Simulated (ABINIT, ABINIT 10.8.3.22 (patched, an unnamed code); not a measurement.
**Quasiparticle gap of Ca2H6Os (Fm-3m) in ABINIT**

Wanted: ground state, empty states, screening and self-energy for Ca2H6Os (Fm-3m).

Calculated with ABINIT 10.8.3.22 (patched build); PBEsol and many-body steps on it, plane waves.

## 1. The structure

The structure is cubic, space group Fm-3m (No. 225). Conventional cell: a = 7.230 Å, b = 7.230 Å, c = 7.230 Å, α = 90.00°, β = 90.00°, γ = 90.00°. Ca has 12 H at 2.56 Å nearest. Nearest to H lie 1 Os at 1.71 Å and 4 H at 2.42 Å and 4 Ca at 2.56 Å. Nearest to Os lie 6 H at 1.71 Å. Farther neighbours are not listed.

The cell and positions are those that the Materials Project relaxed with its own functionals (PBE, PBE+U or r2SCAN), kept fixed. Spin-orbit coupling is left out unless a step names it.

## 2. Ground state

This step: ABINIT 10.8.3.22 (patched build); DFT, PBEsol, plane waves, norm-conserving pseudopotentials.

The ground-state density comes first.

Input file run.abi:

```
acell 3*1.0 Angstrom
rprim 
  -0.000000000000 3.614821300000 3.614821300000
  3.614821300000 -0.000000000000 3.614821300000
  3.614821300000 3.614821300000 -0.000000000000
ntypat 3
znucl 20 1 76
natom 9
typat 1 1 2 2 2 2 2 2 3
xred 
  0.250000000000 0.250000000000 0.250000000000
  0.750000000000 0.750000000000 0.750000000000
  0.762819760000 0.237180240000 0.237180240000
  0.237180240000 0.762819760000 0.762819760000
  0.237180240000 0.762819760000 0.237180240000
  0.762819760000 0.237180240000 0.762819760000
  0.237180240000 0.237180240000 0.762819760000
  0.762819760000 0.762819760000 0.237180240000
  0.000000000000 0.000000000000 0.000000000000
pp_dirpath "pseudos"
pseudos "Ca.upf, H.upf, Os.upf"
ecut 33
ngkpt 6 6 6
nshiftk 1
shiftk 0 0 0
kptopt 1
chksymbreak 0
nband 29
occopt 1
tolvrs 1e-10
nstep 60
prtwf 0
optforces 0
optstress 0
indata_prefix "in"
outdata_prefix "out"
tmpdata_prefix "tmp"
```

The run is started by

```sh
$ abinit run.abi > log
```

Numbers of over 12 decimals in the logs are rounded to 6 here.

The log of the run:

```text
.Version 10.8.3.22 of ABINIT. v10.8.2 released Aug 2026.

 Symmetries : space group Fm -3 m (#225); Bravais cF (face-center cubic)
================================================================================
 Values of the parameters that define the memory need of the present run
     intxc =       0    ionmov =       0      iscf =       7    lmnmax =       8
     lnmax =       8     mgfft =      50  mpssoang =       4    mqgrid =    3001
     natom =       9  nloc_mem =       1    nspden =       1   nspinor =       1
    nsppol =       1      nsym =      48    n1xccc =    2501    ntypat =       3
    occopt =       1   xclevel =       2
-    mband =          29        mffmem =           1         mkmem =          16
       mpw =        5793          nfft =      125000          nkpt =          16
================================================================================
  Rough estimation (10% accuracy) of disk space for files :
================================================================================

--------------------------------------------------------------------------------
------------- Echo of variables that govern the present computation ------------
--------------------------------------------------------------------------------
 -outvars: echo values of preprocessed input variables --------
            acell      1.8897261259E+00  1.8897261259E+00  1.8897261259E+00 Bohr

      chksymbreak           0
             ecut      3.30000000E+01 Hartree
-          fftalg         112

              ixc     -116133
              kpt      0.00000000E+00  0.00000000E+00  0.00000000E+00
                       1.66666667E-01  0.00000000E+00  0.00000000E+00
                       3.33333333E-01  0.00000000E+00  0.00000000E+00
                       5.00000000E-01  0.00000000E+00  0.00000000E+00
                       1.66666667E-01  1.66666667E-01  0.00000000E+00
                       3.33333333E-01  1.66666667E-01  0.00000000E+00
                       5.00000000E-01  1.66666667E-01  0.00000000E+00
                      -3.33333333E-01  1.66666667E-01  0.00000000E+00
                      -1.66666667E-01  1.66666667E-01  0.00000000E+00
   [... 5 further rows ...]
                      -3.33333333E-01  3.33333333E-01  1.66666667E-01
                      -3.33333333E-01  5.00000000E-01  1.66666667E-01
         kptrlatt        6    0    0      0    6    0      0    0    6
          kptrlen      5.79631459E+01
P           mkmem          16
            natom           9
            nband          29
            ngfft          50      50      50
             nkpt          16
            nstep          60
             nsym          48
           ntypat           3
              occ      2.000000  2.000000  2.000000  2.000000  2.000000  2.000000
                       2.000000  2.000000  2.000000  2.000000  2.000000  2.000000
                       2.000000  2.000000  2.000000  2.000000  2.000000  2.000000
                       2.000000  2.000000  2.000000  0.000000  0.000000  0.000000
                       0.000000  0.000000  0.000000  0.000000  0.000000
        optforces           0
        optstress           0
            prtwf           0
            rprim     -0.0000000000E+00  3.6148213000E+00  3.6148213000E+00
[...]
spgroup         225

           tolvrs      1.00000000E-10

             xred      2.5000000000E-01  2.5000000000E-01  2.5000000000E-01
[...]
znucl       20.00000    1.00000   76.00000

================================================================================

 chkinp: Checking input parameters for consistency.

================================================================================
== DATASET  1 ==================================================================
-   mpi_nproc: 1, omp_nthreads: -1 (-1 if OMP is not activated)

--- !DatasetInfo
iteration_state: {dtset: 1, }
dimensions: {natom: 9, nkpt: 16, mband: 29, nsppol: 1, nspinor: 1, nspden: 1, mpw: 5793, }
cutoff_energies: {ecut:  33.0, pawecutdg:  -1.0, }
electrons: {nelect:   4.20000000E+01, charge:   0.00000000E+00, occopt:   1.00000000E+00, tsmear:   1.00000000E-02, }

 Real(R)+Recip(G) space primitive vectors, cartesian coordinates (Bohr,Bohr^-1):
 R(1)=  0.0000000  6.8310223  6.8310223  G(1)= -0.0731955  0.0731955  0.0731955
 R(2)=  6.8310223  0.0000000  6.8310223  G(2)=  0.0731955 -0.0731955  0.0731955
 R(3)=  6.8310223  6.8310223  0.0000000  G(3)=  0.0731955  0.0731955 -0.0731955
 Unit cell volume ucvol=  6.3751014E+02 bohr^3
 Angles (23,13,12)=  6.00000000E+01  6.00000000E+01  6.00000000E+01 degrees

 getcut: wavevector=  0.0000  0.0000  0.0000  ngfft=  50  50  50
         ecut(hartree)=     33.000   => boxcut(ratio)=   2.00226

--- Pseudopotential description ------------------------------------------------
- Ca Generated using ONCVPSP code by D. R. Hamann
- 20.00000  10.00000  180301                  znucl, zion, pspdat
12 -116133 2 -1 1746                          pspcod,pspxc,lmax,lloc,mmax
     nproj     2     2     2     0
  pspatm : epsatm=   12.46101000
         --- l  ekb(1:nproj) -->
[...]
pspatm: atomic psp has been read  and splines computed

- H Generated using ONCVPSP code by D. R. Hamann
-  1.00000   1.00000  180301                  znucl, zion, pspdat
[...]
pspatm : epsatm=    0.35585368
         --- l  ekb(1:nproj) -->
[...]
1   -0.494138
 pspatm: atomic psp has been read  and splines computed

- Os Generated using ONCVPSP code by D. R. Hamann
- 76.00000  16.00000  180301                  znucl, zion, pspdat
12 -116133 3 -1 1328                          pspcod,pspxc,lmax,lloc,mmax
     nproj     2     2     2     2
  pspatm : epsatm=   26.11825285
         --- l  ekb(1:nproj) -->
[...]
pspatm: atomic psp has been read  and splines computed

   2.23336659E+03                                ecore*ucvol(ha*bohr**3)
--------------------------------------------------------------------------------

_setup2: Arith. and geom. avg. npw (full set) are    5770.097    5770.074

================================================================================

--- !BeginCycle
iteration_state: {dtset: 1, }
solver: {iscf: 7, nstep: 60, nline: 4, wfoptalg: 0, }
tolerances: {tolvrs: 1.00E-10, }

     iter   Etot(hartree)      deltaE(h)  residm     vres2
 ETOT  1  -181.97474523611    -1.820E+02 6.281E-02 6.014E+02
 ETOT  2  -182.06910585780    -9.436E-02 1.017E-02 2.324E+02
 ETOT  3  -182.09040153516    -2.130E-02 9.700E-03 1.225E+02
 ETOT  4  -182.10835732956    -1.796E-02 4.525E-03 7.864E-01
 ETOT  5  -182.10841716850    -5.984E-05 1.333E-03 8.280E-02
 ETOT  6  -182.10842636675    -9.198E-06 2.347E-03 2.303E-03
 ETOT  7  -182.10842645690    -9.015E-08 1.017E-03 2.870E-04
 ETOT  8  -182.10842649386    -3.695E-08 2.307E-03 1.070E-05
 ETOT  9  -182.10842649539    -1.534E-09 3.667E-04 4.011E-08
 ETOT 10  -182.10842649539    -5.400E-13 1.102E-03 2.403E-10
 ETOT 11  -182.10842649539    -2.473E-12 1.865E-04 1.599E-10
 ETOT 12  -182.10842649540    -2.103E-12 2.870E-04 2.732E-11

 At SCF step   12       vres2   =  2.73E-11 < tolvrs=  1.00E-10 =>converged.

--- !ResultsGS
iteration_state: {dtset: 1, }
comment   : Summary of ground state results
lattice_vectors:
- [ -0.0000000,   6.8310223,   6.8310223, ]
- [  6.8310223,  -0.0000000,   6.8310223, ]
- [  6.8310223,   6.8310223,  -0.0000000, ]
lattice_lengths: [   9.66052,    9.66052,    9.66052, ]
lattice_angles: [ 60.000,  60.000,  60.000, ] # degrees, (23, 13, 12)
lattice_volume:   6.3751014E+02
convergence: {deltae: -2.103E-12, res2:  2.732E-11, residm:  2.870E-04, diffor:  0.000E+00, }
etotal    :  -1.82108426E+02
entropy   :   0.00000000E+00
fermie    :   1.69893292E-01
cartesian_stress_tensor: null
pressure_GPa: null
xred      :
- [  2.5000E-01,   2.5000E-01,   2.5000E-01, Ca]
- [  7.5000E-01,   7.5000E-01,   7.5000E-01, Ca]
- [  7.6282E-01,   2.3718E-01,   2.3718E-01,  H]
- [  2.3718E-01,   7.6282E-01,   7.6282E-01,  H]
- [  2.3718E-01,   7.6282E-01,   2.3718E-01,  H]
- [  7.6282E-01,   2.3718E-01,   7.6282E-01,  H]
- [  2.3718E-01,   2.3718E-01,   7.6282E-01,  H]
- [  7.6282E-01,   7.6282E-01,   2.3718E-01,  H]
- [  0.0000E+00,   0.0000E+00,   0.0000E+00, Os]
cartesian_forces: null
force_length_stats: {min: null, max: null, mean: null, }

 Integrated electronic density in atomic spheres:
 ------------------------------------------------
 Atom  Sphere_radius  Integrated_density
[...]
================================================================================

 ----iterations are completed or convergence reached----

 Mean square residual over all n,k,spin=   31.899E-07; max=  28.702E-05
 reduced coordinates (array xred) for    9 atoms
[...]
0.237180240000      0.762819760000      0.237180240000
       0.762819760000      0.237180240000      0.762819760000
       0.237180240000      0.237180240000      0.762819760000
       0.762819760000      0.762819760000      0.237180240000
       0.000000000000      0.000000000000      0.000000000000
 rms dE/dt=  0.0000E+00; max dE/dt=  0.0000E+00; dE/dt below (all hartree)
    1       0.000000000000      0.000000000000      0.000000000000
    2       0.000000000000      0.000000000000      0.000000000000
    3       0.000000000000      0.000000000000      0.000000000000
    4       0.000000000000      0.000000000000      0.000000000000
    5       0.000000000000      0.000000000000      0.000000000000
    6       0.000000000000      0.000000000000      0.000000000000
    7       0.000000000000      0.000000000000      0.000000000000
    8       0.000000000000      0.000000000000      0.000000000000
    9       0.000000000000      0.000000000000      0.000000000000

 cartesian coordinates (angstrom) at end:
    1      1.807411     1.807411     1.807411
[...]
5      3.614821     1.714728     3.614821
    6      3.614821     5.514914     3.614821
    7      3.614821     3.614821     1.714728
    8      3.614821     3.614821     5.514914
    9      0.000000     0.000000     0.000000
 length scales=  1.889726125908  1.889726125908  1.889726125908 bohr
              =  1.000000000000  1.000000000000  1.000000000000 angstroms
 prteigrs : about to open file out_EIG
 Fermi (or HOMO) energy (hartree) =   0.16989   Average Vxc (hartree)=  -0.37132
 Eigenvalues (hartree) for nkpt=  16  k points:
 kpt#   1, nband= 29, wtk=  0.00463, kpt=  0.0000  0.0000  0.0000 (reduced coord)
  -2.90982   -1.41872   -1.41872   -1.41872   -1.26379   -1.26222   -0.57168   -0.57168
  -0.57168   -0.56639   -0.56639   -0.56639   -0.08999    0.02372    0.02372    0.09311
   0.09311    0.09311    0.16341    0.16341    0.16341    0.33036    0.33036    0.34590
   0.41192    0.41192    0.41192    0.44611    0.44625
 prteigrs : prtvol=0 or 1, do not print more k-points.

--- !EnergyTerms
iteration_state     : {dtset: 1, }
comment             : Components of total free energy in Hartree
kinetic             :  5.78149834916447E+01
hartree             :  4.48920926403254E+01
xc                  : -3.72244298216183E+01
Ewald energy        : -1.09621101542026E+02
psp_core            :  3.50326442273684E+00
local_psp           : -1.52883198613859E+02
non_local_psp       :  1.14099629273991E+01
total_energy        : -1.82108426495397E+02
total_energy_eV     : -4.95542273201408E+03
band_energy         : -2.47309855334778E+01

== END DATASET(S) ==============================================================
================================================================================

 -outvars: echo values of variables after computation  --------
           etotal     -1.8210842650E+02
            nband          29
             nkpt          16
          spgroup         225
 [... the other variables as echoed above ...]

 Calculation completed.
```

Elapsed: 1.9 min, on 1 MPI rank of Arm Neoverse V2, shared host; peak memory 0.13 GiB.

Numbers from this step:

| Property | Result |
| --- | --- |
| total energy | -4955.4227 eV |
| gap | 2.598 eV |
| k of the valence top | -0.3333, 0.5, 0.1667 |
| k of the conduction bottom | 0.5, 0.5, 0 |
| least direct gap | 2.604 eV |

The gap is indirect, with the least direct gap 0.007 eV higher.

(Continued in part 2 of 3.)

[Paths, hosts, dates, memory and timing lines, banners, echoed tables and standing remarks are left out of the program output.]

[Logs are printed without paths, hosts, clocks, repeated set-up lines and the standing remarks that a program may print on its own settings, such as how far it seeks lower states.]

[Runs of the session that timed out or met a known fault of the program may be left out.]

[Hosts, paths, dates, database ids (printed as entryN), source tags and the programs' standing remarks are cut or masked in the printed files.]

[G0W0 gaps are taken among the corrected bands and points alone; a level outside them can change the order at an edge.]

[Where the unnamed code stands beside ABINIT at settings called matched, ABINIT's density can come from a denser mesh and the files from another edition; pairs whose starting gaps differed by over 0.03 eV were left out, so agreement reads better than it is.]
